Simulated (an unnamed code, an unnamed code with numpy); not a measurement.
# Carriers in C (Diamond)

Wanted: the gap, valleys, effective masses and constant-relaxation-time transport of C (Diamond).

Calculated with the unnamed code; DFT PBE, scalar-relativistic, plane waves, PAW.

Most raw output is cut from this account.

**1. The structure**

Symmetry: Fd-3m, No. 227, cubic system. The conventional cell has a = 3.567 Å, b = 3.567 Å, c = 3.567 Å, α = 90.00°, β = 90.00°, γ = 90.00°. Nearest to C lie 4 C at 1.54 Å.

As a file:

```cif
data_structure
_symmetry_space_group_name_H-M 'Fd-3m:1'
_symmetry_Int_Tables_number 227
_cell_length_a 3.5667
_cell_length_b 3.5667
_cell_length_c 3.5667
_cell_angle_alpha 90.000
_cell_angle_beta 90.000
_cell_angle_gamma 90.000
_cell_volume 45.37
loop_
_atom_site_label
_atom_site_type_symbol
_atom_site_symmetry_multiplicity
_atom_site_Wyckoff_symbol
_atom_site_fract_x
_atom_site_fract_y
_atom_site_fract_z
_atom_site_occupancy
C1 C 8 a 0.50000 0.00000 0.50000 1
```

**2. A first look on a coarse mesh**

A cheap first run: it tells metal from semiconductor and sets the mesh and the occupations of what follows.

The input, input.yaml:

```yaml
crystal:
  lattice:
    - [0.0, 1.78337, 1.78337]
    - [1.78337, 0.0, 1.78337]
    - [1.78337, 1.78337, 0.0]
  atoms:
    - { symbol: C, position: [0.5, 0.5, 0.5] }
    - { symbol: C, position: [0.75, 0.75, 0.75] }
kpoints:
  mp_grid: { grid: [8, 8, 8] }
hamiltonian:
  xc: pbe
scf:
  occupations: { method: gaussian, width: 0.05 }
output:
  forces: true
  stress: true
  eigenvalues: true
```

The run is started by

```console
dft run input.yaml --threads 8 --pin off --max-ram 16384MiB --backend cpu --events-out ev --progress --plain --runs-dir out
```

Wall time 0.15 s (8 threads of Arm Neoverse V2, shared host); peak memory 0.23 GiB; 0.42 s of CPU time.

A gap read on the k-mesh alone can miss the band edges.

Numbers from this step:

```yaml
free_energy: -501.6146 eV
pressure: 1.789 GPa
energy_per_atom: -250.8073 eV
volume_per_atom: 5.672 Å³/atom
vbm_k: 0, 0, 0
cbm_k: 0, 0.375, 0.375
gap_on_the_ground_state_mesh: 4.140 eV
direct_gap_on_the_ground_state_mesh: 5.594 eV
```

The cell starts compressed (1.8 GPa), and the mesh shows a gap of 4.14 eV.

**3. Run at the given cell**

The cell keeps its given size, so that the results do not carry the functional's error in volume. Symmetry or small forces leave the ions in place.

input.yaml, the sections that differ from step 2:

```yaml
kpoints:
  mp_grid: { grid: [12, 12, 12] }
scf:
  occupations: { method: gaussian, width: 0.02 }
output:
  forces: true
  stress: true
  eigenvalues: true
  populations: true
  write_density: true
  write_potential: true
  elf: true
  volumetric_format: npy
# crystal, hamiltonian: as in step 2
```

Run time: 0.22 s. Hardware: 8 threads; peak memory 0.25 GiB.

This step gave:

```
free energy                  : -501.6156 eV
pressure                     : 1.782 GPa
energy per atom              : -250.8078 eV
CBM k                        : 0, 0.3333, 0.3333
gap on the ground-state mesh : 4.160 eV
```

Electrostatic potential energy in the ac plane of a cell with a along [110], b along [-110] and c along [001] of the cube at fractional y = 0.000, with atoms of C within 0.2 Å of it. With pseudopotentials it is smooth inside the atoms' cores, unlike the true potential.

Values in eV, 9 rows by 14 columns, each cell a mean:
```
-49 -19   8  13  12  -2 -39 -49 -19   8  13  12  -2 -39
 -4   6  12  14  14  10   0  -4   6  12  14  14  10   0
 12  13  14  14  14  14  13  12  13  14  14  14  14  13
 14  14  14  13  14  14  14  14  14  14  13  14  14  14
 14  13  10   6   8  12  14  14  13  10   6   8  12  14
 13   9 -11 -34 -24   3  12  13   9 -11 -34 -24   3  12
  9   4 -31 -61 -50  -8   9   9   4 -31 -61 -50  -8   9
-21  -6 -14 -38 -27  -4 -15 -21  -6 -14 -38 -27  -4 -15
-59 -27   3   3   4  -8 -49 -59 -27   3   3   4  -8 -49
```
Columns run along a (5.0 Å; values clipped at the 3rd and 97th percentile), rows up along c (3.6 Å), edges of the conventional cell, whose origin can differ from the input's. Atoms in or near the plane, at fractional coordinates: C at (0.00, 0.00), C at (0.50, 0.00), C at (0.25, 0.25), C at (0.75, 0.25).

ELF in the ac plane of a cell with a along [110], b along [-110] and c along [001] of the cube at fractional y = 0.000, with atoms of C within 0.2 Å of it. It is the smooth field of the valence electrons, not physical close to the nuclei.

Ten even steps from '0' (0.03) to '9' (0.90), each cell a mean:
```
35423533542353
64100356410035
21000022100002
00011000001100
01354200135420
13544421354442
57513765751376
69857986985798
27867842786784
```
Columns run along a (5.0 Å), rows up along c (3.6 Å), edges of the conventional cell, whose origin can differ from the input's. Atoms in or near the plane, at fractional coordinates: C at (0.00, 0.00), C at (0.50, 0.00), C at (0.25, 0.25), C at (0.75, 0.25).

Valence density in the ac plane of a cell with a along [110], b along [-110] and c along [001] of the cube at fractional y = 0.000, with atoms of C within 0.2 Å of it. It is the smooth field of the valence electrons, not physical close to the nuclei.

Values in e/Å³, 9 rows by 14 columns, each cell a mean:
```
1.6 1.1 0.5 0.3 0.4 0.8 1.5 1.6 1.1 0.5 0.3 0.4 0.8 1.5
1.0 0.6 0.2 0.1 0.2 0.4 0.8 1.0 0.6 0.2 0.1 0.2 0.4 0.8
0.3 0.2 0.1 0.1 0.1 0.2 0.3 0.3 0.2 0.1 0.1 0.1 0.2 0.3
0.1 0.1 0.2 0.2 0.2 0.2 0.1 0.1 0.1 0.2 0.2 0.2 0.2 0.1
0.1 0.2 0.4 0.7 0.6 0.3 0.1 0.1 0.2 0.4 0.7 0.6 0.3 0.1
0.2 0.4 1.0 1.5 1.3 0.6 0.3 0.2 0.4 1.0 1.5 1.3 0.6 0.3
0.6 0.9 1.5 1.8 1.7 1.2 0.7 0.6 0.9 1.5 1.8 1.7 1.2 0.7
1.4 1.5 1.7 1.6 1.7 1.6 1.5 1.4 1.5 1.7 1.6 1.7 1.6 1.5
1.8 1.7 1.1 0.8 0.9 1.4 1.8 1.8 1.7 1.1 0.8 0.9 1.4 1.8
```
Columns run along a (5.0 Å), rows up along c (3.6 Å), edges of the conventional cell, whose origin can differ from the input's. Atoms in or near the plane, at fractional coordinates: C at (0.00, 0.00), C at (0.50, 0.00), C at (0.25, 0.25), C at (0.75, 0.25).

**4. Band mesh and path**

Transport needs the bands over the whole zone. They are solved at fixed density on 24×24×24 points, with empty bands.

input.yaml, the sections that differ from step 3:

```yaml
kpoints:
  mp_grid: { grid: [12, 12, 12] }
  band_path:
    path:
      - [[0.0, 0.0, 0.0], [0.5, 0.0, 0.5], [0.625, 0.25, 0.625]]
      - [[0.375, 0.375, 0.75], [0.0, 0.0, 0.0], [0.5, 0.5, 0.5], [0.5, 0.25, 0.75], [0.5, 0.0, 0.5]]
    npoints: 8
scf:
  occupations: { method: gaussian, width: 0.01 }
  n_extra_bands: 8
output:
  eigenvalues: true
  boltztrap: { nscf_kmesh: [24, 24, 24] }
checkpoint:
  read: start.run
  write: ck
  compress: false
  write_wavefunctions: false
  write_every: 100000
# crystal, hamiltonian: as in step 3
```

It took 0.54 s on 8 threads; peak memory 0.24 GiB.

The electronic bands at the labelled points (eV, zero at the Fermi level of the run; v1 is the highest filled band, c1 the lowest empty one):

| point | v3 | v2 | v1 | c1 | c2 | c3 |
| --- | --- | --- | --- | --- | --- | --- |
| Γ | -2.08 | -2.08 | -2.08 | 3.51 | 3.51 | 3.51 |
| halfway | -6.60 | -6.21 | -6.21 | 2.37 | 8.16 | 9.50 |
| X | -14.85 | -8.39 | -8.39 | 2.69 | 2.69 | 14.72 |
| halfway | -14.59 | -9.65 | -8.15 | 2.92 | 4.59 | 14.03 |
| U | -13.82 | -11.40 | -7.45 | 3.60 | 8.66 | 12.28 |
| jump to K | -13.82 | -11.40 | -7.45 | 3.60 | 8.66 | 12.28 |
| halfway | -8.59 | -7.65 | -3.83 | 6.07 | 6.56 | 7.97 |
| Γ | -2.08 | -2.08 | -2.08 | 3.51 | 3.51 | 3.51 |
| halfway | -8.67 | -3.83 | -3.83 | 5.71 | 5.71 | 6.06 |
| L | -15.46 | -4.89 | -4.89 | 6.39 | 6.39 | 6.75 |
| halfway | -14.45 | -8.40 | -6.77 | 6.22 | 7.37 | 10.96 |
| W | -14.06 | -10.41 | -10.41 | 8.54 | 8.54 | 10.22 |
| halfway | -14.51 | -9.40 | -9.40 | 4.80 | 4.80 | 13.47 |
| X | -14.85 | -8.39 | -8.39 | 2.69 | 2.69 | 14.72 |

On this path the gap is indirect, 4.14 eV, with the valence top at Γ and the conduction bottom between Γ and X. The least direct gap is 5.59 eV.

**5. Locating the extrema**

An extremum need not lie on a mesh point. Small steps around each candidate give slope and curvature, and a Newton step moves towards the true extremum.

input.yaml, the sections that differ from step 4:

```yaml
kpoints:
  mp_grid: { grid: [12, 12, 12] }
output:
  eigenvalues: true
  eigenstates:
    kpoints:
      - [0.0, 0.375, 0.375]
      - [0.0, 0.393042196, 0.393042196]
      - [0.018042196, 0.375, 0.393042196]
      - [0.018042196, 0.393042196, 0.375]
      - [0.012757759, 0.387757759, 0.400515518]
      - [-0.012757759, 0.387757759, 0.375]
      - [0.012757759, 0.400515518, 0.387757759]
      - [-0.012757759, 0.375, 0.387757759]
      - [0.025515518, 0.387757759, 0.387757759]
      - [0.0, 0.362242241, 0.387757759]
      - [0.0, 0.356957804, 0.356957804]
      - [-0.018042196, 0.375, 0.356957804]
      - [-0.018042196, 0.356957804, 0.375]
      - [-0.012757759, 0.362242241, 0.349484482]
      - [0.012757759, 0.362242241, 0.375]
      - [-0.012757759, 0.349484482, 0.362242241]
      - [0.012757759, 0.375, 0.362242241]
      - [-0.025515518, 0.362242241, 0.362242241]
      - [0.0, 0.387757759, 0.362242241]
# crystal, hamiltonian, scf, checkpoint: as in step 4
```

Wall time 0.26 s (8 threads); peak memory 0.23 GiB; 0.89 s of CPU time.

**6. Locating the extrema**

input.yaml, the sections that differ from step 5:

```yaml
output:
  eigenvalues: true
  eigenstates:
    kpoints:
      - [0.0, 0.36334561, 0.36334561]
      - [0.0, 0.369359675, 0.369359675]
      - [0.006014065, 0.36334561, 0.369359675]
      - [0.006014065, 0.369359675, 0.36334561]
      - [0.004252586, 0.367598196, 0.371850783]
      - [-0.004252586, 0.367598196, 0.36334561]
      - [0.004252586, 0.371850783, 0.367598196]
      - [-0.004252586, 0.36334561, 0.367598196]
      - [0.008505173, 0.367598196, 0.367598196]
      - [0.0, 0.359093024, 0.367598196]
      - [0.0, 0.357331545, 0.357331545]
      - [-0.006014065, 0.36334561, 0.357331545]
      - [-0.006014065, 0.357331545, 0.36334561]
      - [-0.004252586, 0.359093024, 0.354840437]
      - [0.004252586, 0.359093024, 0.36334561]
      - [-0.004252586, 0.354840437, 0.359093024]
      - [0.004252586, 0.36334561, 0.359093024]
      - [-0.008505173, 0.359093024, 0.359093024]
      - [0.0, 0.367598196, 0.359093024]
# crystal, kpoints, hamiltonian, scf, checkpoint: as in step 5
```

Wall time 0.26 s (8 threads); peak memory 0.23 GiB.

**7. Curvature at the band edges**

Central differences along 13 directions give the curvature at each extremum. Two step lengths are used, which the caption names.

input.yaml, the sections that differ from step 6:

```yaml
output:
  eigenvalues: true
  eigenstates:
    kpoints:
      - [0.0, 0.362899977, 0.362899977]
      - [0.0, 0.365170635, 0.365170635]
      - [0.002270657, 0.362899977, 0.365170635]
      - [0.002270657, 0.365170635, 0.362899977]
      - [0.001605597, 0.364505574, 0.366111172]
      - [-0.001605597, 0.364505574, 0.362899977]
      - [0.001605597, 0.366111172, 0.364505574]
      - [-0.001605597, 0.362899977, 0.364505574]
      [... 98 more points cut here ...]
# crystal, kpoints, hamiltonian, scf, checkpoint: as in step 6
```

It took 0.3 s on 8 threads; peak memory 0.24 GiB.

Numbers from this step:

```
gap                             : 4.136 eV
least direct gap at the extrema : 5.594 eV
```

Principal masses from central differences at 0.008 and 0.03 1/Å; none where several bands meet, where no mass tensor could be fitted or where the gap at the point is too small for a parabola. Band extrema:

```
      band     point  k1      k2      k3  valleys in the zone  degeneracy  E - E_VBM (eV)  direct gap there (eV)  m1 (m_e)  m2 (m_e)  m3 (m_e)  DOS mass of one valley (m_e)  conductivity mass (m_e)  non-parabolicity (1/eV)
conduction  Γ-X 0.73   0  0.3629  0.3629                    6           1           4.136                  9.769     0.289     0.289      1.64                         0.516                    0.399                        -
   valence         Γ   0       0       0                    1           3               0                  5.594         -         -         -                             -                        -                        -
```

Cartesian directions of the cell. Directional masses, by row:

```csv
band,point,branch from the edge,offset from the edge (eV),m along 100 (m_e),m along 010 (m_e),m along 001 (m_e),m along 110 (m_e),m along 101 (m_e),m along 011 (m_e),m along 111 (m_e)
conduction,Γ-X 0.73,1,0,1.64,0.289,0.289,0.492,0.492,0.289,0.399
valence,Γ,1,0,0.514,0.514,0.514,2.1,2.1,2.1,0.691
valence,Γ,2,0,0.295,0.295,0.295,0.295,0.295,0.295,0.691
valence,Γ,3,0,0.295,0.295,0.295,0.206,0.206,0.206,0.171
```

Band alignment, in eV, zero at the valence-band maximum:

```csv
,energy (eV)
conduction Γ-X 0.73,4.14
valence Γ,0.00
valence Γ,0.00
valence Γ,0.00
```

The refined gap is 4.136 eV, 24 meV under the value on the ground-state mesh, which misses an extremum. The valence top is threefold here, which spin–orbit coupling would split.

**8. Transport from the interpolated bands**

Boltzmann transport with one relaxation time: doping only moves the chemical potential, and τ drops out of the Seebeck and Hall coefficients.

This step: DFT PBE, scalar-relativistic, plane waves, PAW (unnamed code with numpy post-processing).

This step gave:

| Quantity | Value |
| --- | --- |
| hole density-of-states mass at 300 K | 1.02 m_e, all valleys |
| electron density-of-states mass at 300 K | 1.63 m_e, all valleys; rough where light |
| gap used | 4.136 eV |

Rigid bands, constant relaxation time; rows that the mesh does not resolve are left out; x, y and z agree. Transport, by row, the first 40 of 47 rows:

```csv
T (K),"doping (cm^-3, + holes)",mu - E_VBM (eV),S x (uV/K),sigma/tau x (1/(Ω m s)),kappa_e/tau x (W/(m K s)),S² sigma/tau x (W/(m K² s)),"R_H, B along z (cm³/C)",Lorenz number (1e-8 V²/K²),conductivity mass (m_e),minority/majority carriers,mean S with tau ~ 1/DOS (uV/K)
300,-1.00e21,4.341,-53.1,6.48e19,4.52e14,1.83e11,-0.00534,2.33,0.435,3.10e-75,-34.3
300,-3.00e20,4.226,-105.6,2.00e19,1.29e14,2.23e11,-0.0179,2.15,0.423,9.00e-73,-72.7
300,-3.00e19,4.126,-270.1,2.08e18,1.19e13,1.52e11,-0.179,1.91,0.406,4.20e-70,-225.1
300,-1.00e19,4.095,-361.7,6.97e17,3.92e12,9.12e10,-0.536,1.88,0.404,4.20e-69,-315.4
300,-3.00e18,4.062,-464.4,2.09e17,1.17e12,4.52e10,-1.79,1.87,0.404,4.90e-68,-417.5
300,-1.00e18,4.034,-558.7,6.98e16,3.90e11,2.18e10,-5.35,1.86,0.404,4.50e-67,-511.7
300,-1.00e17,3.974,-757,6.98e15,3.90e10,4.00e9,-53.5,1.86,0.403,4.50e-65,-709.9
300,1.00e17,0.1437,712,6.42e15,4.37e10,3.26e9,68.2,2.27,0.439,4.50e-65,629
300,1.00e18,0.0839,514.1,6.42e16,4.37e11,1.70e10,6.82,2.27,0.439,4.40e-67,431
300,3.00e18,0.0549,420.5,1.93e17,1.31e12,3.41e10,2.27,2.27,0.439,4.80e-68,337
300,1.00e19,0.0215,320.5,6.41e17,4.39e12,6.59e10,0.68,2.28,0.439,4.00e-69,236.2
300,3.00e19,-0.0128,236.2,1.91e18,1.31e13,1.07e11,0.226,2.29,0.443,3.50e-70,151.2
300,1.00e20,-0.0596,160.2,6.16e18,4.08e13,1.58e11,0.0671,2.21,0.458,1.70e-71,90.1
300,3.00e20,-0.1207,97.6,1.80e19,1.12e14,1.71e11,0.0212,2.09,0.47,5.40e-73,75.8
300,1.00e21,-0.2605,40.6,5.85e19,4.13e14,9.67e10,0.00548,2.35,0.482,7.30e-76,27
600,-1.00e21,4.331,-99.5,6.44e19,8.30e14,6.38e11,-0.00532,2.15,0.438,3.90e-38,-68.4
600,-3.00e20,4.201,-176.8,1.97e19,2.36e14,6.16e11,-0.0178,2,0.429,1.60e-36,-134.7
600,-1.00e20,4.124,-261.5,6.65e18,7.67e13,4.55e11,-0.0536,1.92,0.424,2.10e-35,-214.6
600,-3.00e19,4.054,-361.4,2.01e18,2.27e13,2.62e11,-0.179,1.89,0.421,2.70e-34,-312.6
600,-1.00e19,3.995,-455,6.70e17,7.56e12,1.39e11,-0.536,1.88,0.421,2.60e-33,-405.6
600,-3.00e18,3.932,-558.3,2.01e17,2.26e12,6.27e10,-1.79,1.88,0.42,2.90e-32,-508.7
600,-1.00e18,3.875,-652.9,6.71e16,7.54e11,2.86e10,-5.36,1.87,0.42,2.60e-31,-603.2
600,-1.00e17,3.756,-851.2,6.71e15,7.54e10,4.86e9,-53.6,1.87,0.42,2.60e-29,-801.6
600,1.00e17,0.3531,825.3,6.11e15,6.97e10,4.16e9,64.2,1.9,0.461,2.60e-29,752.2
600,1.00e18,0.2339,627,6.11e16,6.97e11,2.40e10,6.42,1.9,0.461,2.60e-31,554
600,3.00e18,0.1768,532.6,1.83e17,2.09e12,5.20e10,2.14,1.9,0.461,2.90e-32,460
600,1.00e19,0.1134,429.7,6.10e17,6.95e12,1.13e11,0.641,1.9,0.462,2.60e-33,358.2
600,3.00e19,0.0536,337.3,1.83e18,2.07e13,2.08e11,0.213,1.89,0.463,2.70e-34,269.2
600,1.00e20,-0.0187,239.9,6.03e18,6.80e13,3.47e11,0.0629,1.88,0.467,2.00e-35,183.4
600,3.00e20,-0.1018,156.6,1.79e19,2.04e14,4.38e11,0.0202,1.9,0.473,1.30e-36,121.9
600,1.00e21,-0.2536,77.9,5.79e19,7.48e14,3.51e11,0.00551,2.15,0.487,2.10e-38,54.5
900,-1.00e21,4.312,-136.7,6.37e19,1.16e15,1.19e12,-0.00528,2.03,0.443,1.40e-25,-98.1
900,-3.00e20,4.162,-224.5,1.94e19,3.36e14,9.80e11,-0.0177,1.92,0.435,3.10e-24,-178.7
900,-1.00e20,4.06,-313.7,6.53e18,1.10e14,6.43e11,-0.0533,1.88,0.432,3.50e-23,-265
900,-3.00e19,3.961,-415.4,1.96e18,3.29e13,3.39e11,-0.178,1.86,0.43,4.20e-22,-365.6
900,-1.00e19,3.874,-509.5,6.55e17,1.10e13,1.70e11,-0.534,1.86,0.43,3.80e-21,-459.3
900,-3.00e18,3.78,-613,1.97e17,3.28e12,7.39e10,-1.78,1.85,0.43,4.30e-20,-562.7
900,-1.00e18,3.695,-707.6,6.56e16,1.09e12,3.28e10,-5.34,1.85,0.43,3.90e-19,-657.3
900,-1.00e17,3.516,-906,6.56e15,1.09e11,5.38e9,-53.4,1.85,0.43,3.90e-17,-855.7
900,1.00e17,0.5852,878.4,5.96e15,9.49e10,4.60e9,61,1.77,0.473,3.90e-17,821.3
```

Mean of the diagonal. Seebeck coefficient against p-type doping:

```csv
p-type doping (cm^-3),300 K (μV/K),600 K (μV/K),900 K (μV/K)
1.0e17,712,825,878
1.0e18,514,627,680
3.0e18,420,533,586
1.0e19,320,430,482
3.0e19,236,337,388
1.0e20,160,240,287
3.0e20,97.6,157,198
1.0e21,40.6,77.9,111
```

The density of states by energy, zero at the valence-band maximum; read off at these points:

```csv
energy (eV),density of states (states/eV/cell)
-1.500,0.209
-1.460,0.243
-1.250,0.183
-1.000,0.160
-0.750,0.136
-0.500,0.103
-0.250,0.0615
0.000,0.004
0.250,0
0.500,0
0.750,0
1.000,0
1.250,0
1.500,0
1.750,0
2.000,0
2.250,0
2.500,0
2.750,0
3.000,0
3.250,0
3.500,0
3.750,0
4.000,0
4.250,0.0570
4.500,0.116
4.750,0.179
5.000,0.249
5.250,0.304
5.500,0.384
```

Settings: bands on 24×24×24 points, 2526 star functions (5 a point), sums on 120×120×120; no shift of the gap.

The thermal density-of-states mass of electrons, 1.6 mₑ, agrees with 1.7 mₑ from the curvature and the valley count.

**9. Outcome**

```yaml
gap: 4.136 eV, indirect
valence_band_maximum: Γ
conduction_band_minimum: Γ–X at 0.73
electron_masses_m: 0.289, 0.289, 1.64
electron_valleys: 6
hole_masses_along_100_from_the_top_branch_down_m: 0.514, 0.295, 0.295
hole_masses_along_111_from_the_top_branch_down_m: 0.691, 0.691, 0.171
seebeck_coefficient_at_300_k_n_type_1e19_cm_minus3_x_y_z: -362, -362, -362 µV/K
seebeck_coefficient_at_300_k_p_type_1e19_cm_minus3_x_y_z: 320, 320, 320 µV/K
```

**Reading.** C (Diamond) has an indirect gap of 4.14 eV at this level, from Γ to Γ–X at 0.73, with conductivity masses of 0.40 mₑ (from the curvature) for electrons and 0.44 mₑ (thermal average) for holes. The conduction valley is strongly anisotropic: its heaviest mass is 5.7 times its lightest. The valence top is 3-fold degenerate, so holes have several branches whose masses depend on direction. Between 1e17 and 1e18 cm⁻³ the Seebeck coefficient of holes falls by 198 µV/K, the (k/e) ln 10 = 198 µV/K a decade of a non-degenerate gas. At 300 K and 1e18 cm⁻³ the holes give a Lorenz number of 2.27e-8 V²/K², against 1.86e-8 for one parabolic band: non-parabolic or further bands raise it, and so does an edge that the interpolation resolves poorly, so the value is rough. Semilocal functionals usually give gaps that are too small, and light masses that are too light along with them. The cell is held at the given size, where this functional leaves a pressure of 1.8 GPa; gaps, masses and elastic constants belong to that cell. Without spin–orbit coupling the valence top is threefold; the coupling would split off one band and change the heavy-hole masses.

[Launcher and loader lines and one remark on files are left out of these logs.]

[Logs are printed without paths, hosts, clocks, repeated set-up lines and the standing remarks that a program may print on its own settings, such as how far it seeks lower states.]

[Hosts, paths, dates, database ids (printed as entryN), source tags and the programs' standing remarks are cut or masked in the printed files.]
